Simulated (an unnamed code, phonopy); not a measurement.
## SrO: free energy at 0 K against volume, fitted and tested on a withheld row

The database entry behind the starting cell differs from later determinations by our own check (about 0.5 % short), so it need not match the best structure at ambient conditions.

System: SrO, 1 Sr and 1 O in the cell, space group Fm-3m. From the study “SrO (Fm-3m): thermal expansion from first principles”.

Method: DFT r2SCAN, scalar-relativistic, plane waves, PAW (unnamed code).

Results; the value marked ? is withheld:

```
volume (Å³/atom)  free energy at 0 K (meV/atom)
          17.175                           2.31
          17.434                              ?
           17.82                           6.66
          18.152                          13.57
          18.489                          23.44
```

Q: Choose a law, fit it, and give the withheld free energy at 0 K (volume = 17.434 Å³/atom).

**Law.** Energy against volume follows the Birch–Murnaghan form, which is a polynomial in the Eulerian strain: second order (which fixes B′ at 4), a parabola in t = (V/17.82)^(−2/3) − 1. In symbols, E = c0 + c1 t + c2 t², with free energy at 0 K in meV/atom.

**Fit.** Least squares on 4 rows gives c0 = 6.6606, c1 = -436.325 and c2 = 10508.4.

| volume (Å³/atom) | t | computed | fit | computed − fit |
| --- | --- | --- | --- | --- |
| 17.175 | 0.024882 | 2.31 | 2.310 | 0.000 |
| 17.82 | 0 | 6.66 | 6.661 | -0.001 |
| 18.152 | -0.012231 | 13.57 | 13.569 | 0.001 |
| 18.489 | -0.02427 | 23.44 | 23.440 | 0.000 |

The slope vanishes at t = 0.02076, so the minimum lies at V = 17.82 × (1 + t)^(−3/2) = 17.28 Å³/atom. There B = V d²E/dV² = (4/9)(1 + t)² (d²E/dt²) / V = 90.2 GPa.

**Prediction.** At volume = 17.434 Å³/atom, t = 0.014706, so the law predicts 2.517 meV/atom. The computed value is 2.50 meV/atom, 0.017 below the prediction. The row lies between fitted rows, so this is an interpolation.

Measured cost of this study's runs, whether or not they are used above (unnamed code, r2SCAN, SrO, 2 atoms), all on 4 threads of Arm Neoverse V1, shared host:

| run | k-mesh | cutoff | q-mesh | runs | wall time |
| --- | --- | --- | --- | --- | --- |
| SCF | 6×6×6 | 500 eV | – | 1 | 1.2 s |
| cell relaxation | 8×8×8 | 500 eV | – | 2 | 3.1 to 3.2 s each |
| DFPT phonons and thermal expansion | 8×8×8 | 580 eV | 4×4×4 | 1 | 42 min |

[Logs are printed without paths, hosts, clocks, repeated set-up lines and the standing remarks that a program may print on its own settings, such as how far it seeks lower states.]

[Hosts, paths, dates, database ids (printed as entryN), source tags and the programs' standing remarks are cut or masked in the printed files.]

[A step with changed settings may run another functional than the one named; its input shows which.]
